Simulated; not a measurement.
# AlH3 (R-3c): V_Al, q = +1, part 2 of 2

Aim: the structure, spin and electronic states of V_Al in AlH3 (R-3c) with charge +1. The model is a cell of 64 host atoms with 1 Al taken out.

Plane-wave PAW DFT, PBEsol; relaxation and single points of a defect supercell at fixed charge in a uniform background.

So far. Step 2 (Relaxing the atoms, PBEsol): Among the atoms that came to bonding distance: H23–H13 0.79 Å (from 2.46); H38–H43 0.79 Å (from 2.42).

**3. Single point on the relaxed structure**

Level of this step: plane-wave PAW DFT, PBEsol; single point of a charged defect supercell on the structure relaxed with PBEsol.

The relaxed structure is kept and the sampling changed to a 2×2×2 shifted mesh. This run also reports how far each state near the gap is spread.

The sampling is now a 2×2×2 shifted mesh.

Contents of qp1.point/input.yaml:

```yaml
crystal:
  checkpoint: "../qp1.relax.run"
  host: checkpoint
total_charge: 1
basis:
  ecutwfc: 420
  xc_grid: 2
hamiltonian:
  xc: pbesol
kpoints:
  mp_grid: { grid: [2, 2, 2], shift: [0.5, 0.5, 0.5] }
scf:
  occupations: { method: fermi_dirac, width: 0.01 }
  max_iter: 100
output:
  forces: true
  eigenvalues: true
  charged_corrections:
    epsilon: [4.97, 4.97, 5.17]
    static_epsilon: [11.61, 11.61, 14.44]
    defect_position: [0.5, 0.5, 0.5]
  eigenstates: { localisation: true }
  populations: true
checkpoint:
  read: "../qp1.relax.run"
  write: "../qp1.point.run"
  compress: false
  write_wavefunctions: false
  write_every: 100000
```

On the command line:

```
> dft run input.yaml --threads 2 --pin off --max-ram 3768MiB --backend cpu --events-out ev --progress --plain --runs-dir out
```

Numbers of over 12 decimals in the logs are rounded to 6 here.

Log:

```text
[...]
crystal.checkpoint: the structure is that of <dir>, a `relax` run, at its step 27: its result, under pbesol at a charge of 1 e; 63 atoms read, 0 with a starting moment; crystal.structure_sha256 for this input is
[...]
Crystal: 63 atoms, lattice volume = 513.518 Å³
Basis set: ecut = 420 eV, 10017 PW (Γ), exchange–correlation on 128×128×128 points (8 copies of the dense FFT grid, shifted against one another)
Bands: 109, of which v1, the nominal top of the filled ones, is band 46 counted from 1 (45 counted from 0)
Symmetry: 1 space group operations
[...]
k-points: 4 of 8 (time reversal used)
[...]
iter 1 solved again at ethr=3.63e-5 eV; its pass at ethr=3.10e-3 eV (dr2=3.34e-2 eV) is discarded
[...]
SCF iter   6: F=-8620.227029 eV  HF=-8620.227029 eV  |F-HF|=6.58e-8  |Δ(HF+E_count)|=   1.80e-6  Δρ=2.03e-6  dr2=5.07e-8  ethr=1.09e-10  ⟨swp⟩=11.5  Hψ=2729  notcnv=0
SCF 1 converged in 6 iterations: F = -8620.227029 eV  dr2 = 5.07e-8
[...]
SCF converged after 6 iterations
Free energy (F): -8620.227029 eV
[...]
Internal energy: -8620.227029 eV  (E = F + TS)
E sigma→0 (E₀):  -8620.227029 eV
Fermi energy:    2.918612 eV
[...]
--- Forces (eV/Å), atoms counted from 1 ---
  atom   1  Al    -0.02490154     0.00354641    -0.02388940
  atom   2  Al     0.01056326     0.03036199     0.01855013
  [... 10 atoms left out ...]
  atom  13  H      0.06767430    -0.04147520    -0.01311037
  [... 9 atoms left out ...]
  atom  23  H      0.01939845     0.03454553     0.04548368
  [... 1 atom left out ...]
  atom  25  Al     0.00495711     0.05156546    -0.03548155
  [... 1 atom left out ...]
  atom  27  H      0.00906025    -0.08215632     0.04618805
  atom  28  H      0.08091310     0.09034181    -0.16788825
  [... 9 atoms left out ...]
  atom  38  H     -0.00334902     0.00038691    -0.03853891
  [... 4 atoms left out ...]
  atom  43  H     -0.16340109    -0.02118479    -0.11241915
  [... 4 atoms left out ...]
  atom  48  H      0.02540383     0.05351294    -0.03202748
  [... 3 atoms left out ...]
  atom  52  H     -0.04322440     0.00960283    -0.01567343
  [... 3 atoms left out ...]
  atom  56  H      0.05891563    -0.11437403    -0.11385682
  [... 7 atoms left out ...]
  max |Σ_I F_I| component: 3.67e-5 eV/Å
[...]
F Makov-Payne    = n/a  (the rows are of the electrons' constant alone; dft place-levels tells what screens the charge)
[...]
--- Band table (eV) ---
[...]
[... further k-points left out ...]
--- Löwdin populations: 63 sites ---
  site symbol       q [e]
     0     Al      2.3173
     1     Al      2.3441
  [... 10 atoms left out ...]
    12      H      0.8897
  [... 9 atoms left out ...]
    22      H      0.9505
  [... 1 atom left out ...]
    24     Al      2.4203
  [... 1 atom left out ...]
    26      H      1.1984
    27      H      1.2261
  [... 9 atoms left out ...]
    37      H      0.9401
  [... 4 atoms left out ...]
    42      H      0.8907
  [... 4 atoms left out ...]
    47      H      1.1864
  [... 3 atoms left out ...]
    51      H      1.2015
  [... 3 atoms left out ...]
    55      H      1.2213
  [... 7 atoms left out ...]
  spilling = 0.009424 (of n_electrons = 92.000000)
```

The job ended after 24 s (2 threads of Arm Neoverse V1, shared host; peak memory 0.93 GiB; 47 s of CPU time).

Reading the cycles: dr2 is the Hartree energy of the density residual (eV), the measure of convergence; HF is the Harris–Foulkes estimate of the energy, which meets the free energy F at convergence.

Under PBEsol at a 2×2×2 shifted mesh the largest force component on this structure is 0.18 eV/Å, so it isn't at rest in these settings.

States next to the filling edge at the first k-point, on the run's own zero (eigenstates.tsv). The participation number counts the atoms that a state is spread over, of 63; bands count from 0.

| spin | band | energy (eV) | occupation | participation | largest share on | share |
| --- | --- | --- | --- | --- | --- | --- |
| both | 40 | 0.640 | 2.00 | 34.7 | H3 | 0.06 |
| both | 41 | 0.852 | 2.00 | 34.1 | H44 | 0.06 |
| both | 42 | 0.920 | 2.00 | 33.2 | H63 | 0.07 |
| both | 43 | 1.019 | 2.00 | 26.4 | H62 | 0.08 |
| both | 44 | 1.155 | 2.00 | 23.3 | H28 | 0.11 |
| both | 45 | 1.497 | 2.00 | 7.5 | H28 | 0.26 |
| both | 46 | 4.214 | 0.00 | 43.5 | Al9 | 0.05 |
| both | 47 | 4.743 | 0.00 | 53.9 | Al33 | 0.03 |
| both | 48 | 4.819 | 0.00 | 57.2 | Al10 | 0.03 |
| both | 49 | 4.918 | 0.00 | 54.3 | Al57 | 0.03 |
| both | 50 | 5.310 | 0.00 | 54.5 | Al33 | 0.04 |

Under PBEsol at the first k-point of a 2×2×2 shifted mesh, the highest filled state is spread over 8 of 63 atoms, and the lowest empty one, 2.72 eV above it, is spread over 44 of 63 atoms.

Valence electrons by atom (Löwdin), nearest atoms first, with the excess over far atoms of the same element, which can also hold differences between inequivalent host sites (the log counts sites from 0):

```
atom  distance from the centre (Å)  electrons  excess
 H13                          1.43      0.890  -0.303
 H43                          1.46      0.891  -0.302
 H56                          1.75      1.221   0.029
 H28                          1.76      1.226   0.033
 H23                          1.78      0.951  -0.242
 H38                          1.88      0.940  -0.253
Al25                          3.01      2.420   0.092
 H52                          3.03      1.201   0.009
```

From the caveats of place-levels on the PBEsol run of this state at a 2×2×2 shifted mesh, each cut to its opening words:

- charge +1: how wide its charge is, is not read beside other atoms or cores, and a band state would take no correction
- charge +1: its alignment with the host at atomic sites is doubtful: the bonds of the host's hydrogens, which are not read, differ in the charged cell from the host's by [...]
- charge +1: the host's ions (past the first shell or, of a walk that freed a part, those that it held) aren't shown at rest: they stand up to 0.349 Å off their sites, 1.65 [...]
- charge +1: its sublattices stand up to 0.0746 Å off the host's, which by the two runs' forces adds about +0.01 eV to its energy against the host's, and moves the band [...]
- charge +1: its displacements don't fall off away from the defect: farther atoms stand 0.077 Å off the host's places

**4. Summary of results**

```yaml
charge: +1
total_moment: none, the run has no spin polarisation
energy_gained_in_the_first_finished_relaxation_of_this_state_as_set_up: 8.16 eV, from the randomly displaced start
largest_displacement_from_the_ideal_sites: 2.56 Å
atoms_nearest_to_the_centre: H 1.43, H 1.46, H 1.75, H 1.76, H 1.78, H 1.88 Å
correction_by_place_levels_image_charge_and_alignment_pbesol: -0.15 eV
highest_filled_state_at_the_first_k_point: spread over 8 of 63 atoms
lowest_empty_state_at_the_first_k_point: 2.72 eV above it, spread over 44 of 63 atoms
```

**Reading.** At charge +1 the cell relaxes by 8.16 eV from its start (a figure that depends in part on that start) in its first finished relaxation; after the last one (PBEsol) atoms stand up to 2.56 Å from the ideal sites; at the first k-point the highest filled state is spread over 8 of 63 atoms and the lowest empty one lies 2.72 eV above it. place-levels (PBEsol) holds charge +1 at 0 μB (lowest) and 2 μB (2.28 eV over the lowest), and puts (+1/0) at 2.43 eV (with band filling) (no change of the lowest state) above the valence top, with a gap of 2.33 eV. The energy fell by 8.165 eV from the randomly displaced start; against the sites as typed, H13 ends farthest off, by 2.56 Å, once the mean shift is taken out. What this leaves open: the images are only 8.7 Å apart; PBEsol makes the gap too small and tends to spread out bound carriers; force components of up to 0.18 eV/Å remain in a run at the final settings.

[Logs are printed without paths, hosts, clocks, repeated set-up lines and the standing remarks that a program may print on its own settings, such as how far it seeks lower states.]

[Hosts, paths, dates, database ids (printed as entryN), source tags and the programs' standing remarks are cut or masked in the printed files.]

[A defect's name tells the site on which it was built; relaxed atoms can leave that site.]

[For some hosts the program warned that the k-mesh of the response run may be too coarse for force constants and the static dielectric constant; such warnings are not shown here.]
